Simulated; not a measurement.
Computed results, one entry a study.

A frame of liquid Na2CO3 from 1140 K (192 atoms): geometry optimisation. The cell holds 192 atoms: 32 C, 96 O and 64 Na. Its edges and angles: a = 14.193 Å, b = 14.193 Å, c = 14.193 Å, α = 90.0°, β = 90.0°, γ = 90.0°. 64 Na+, 32 CO3 2- placed at random, at 1.97 g/cm^3; overlaps pushed apart, then 10 ps at 1540 K with harmonic planar carbonate ions with charges +1 on C and -1 on O; Joung-Cheatham ions (J. Phys. Chem. B 112, 9020 (2008)); charges of ions scaled by 0.8. Snapshot after 20 ps at 1140 K and fixed volume. The density is a measured one.; then relaxed. The calculation used Kohn-Sham DFT, r2SCAN, PAW (set soft_2), plane waves, with cutoff 500 eV, 1×1×1 k-mesh, fixed occupations, threads 8, repeats 1×1×1 in one of its runs. The energy change in the relaxation is -182.3 meV/atom, the r.m.s. displacement is 0.881 Å and the largest displacement is 2.078 Å. The free energy per atom is -822.9459 eV/atom. The pressure is -1.29 GPa and the r.m.s. force component is 0.01074 eV/Å. The spacing of highest filled and lowest empty level is 3.703 eV. The wall time of the 3 DFT runs is 47 min. It took 3 runs, 47 min in all on 8 threads of Arm Neoverse V2, shared host (the runs of this entry). Relaxation lowers the energy by 182 meV/atom and moves atoms by 0.88 Å r.m.s.; the r.m.s. force component goes from 2.0 to 0.011 eV/Å, the pressure goes from 0.45 to -1.3 GPa, and the gap from 2.11 to 3.70 eV. By the final cutoffs 57 of 404 bonded pairs parted and 80 joined. From the first step to the last the energy fell by 34.992 eV, and the largest move was 2.08 Å (O35). One k-point samples the zone, so gaps and level spacings can miss the band edges. The program's warnings: xc potential rough in thin density. Between filled and empty levels lie 3.70 eV (at Γ alone); a semilocal functional tends to put such gaps too low. In a disordered cell it changes from sample to sample and from frame to frame.

[Hosts, paths, dates, database ids (printed as entryN), source tags and the programs' standing remarks are cut or masked in the printed files.]
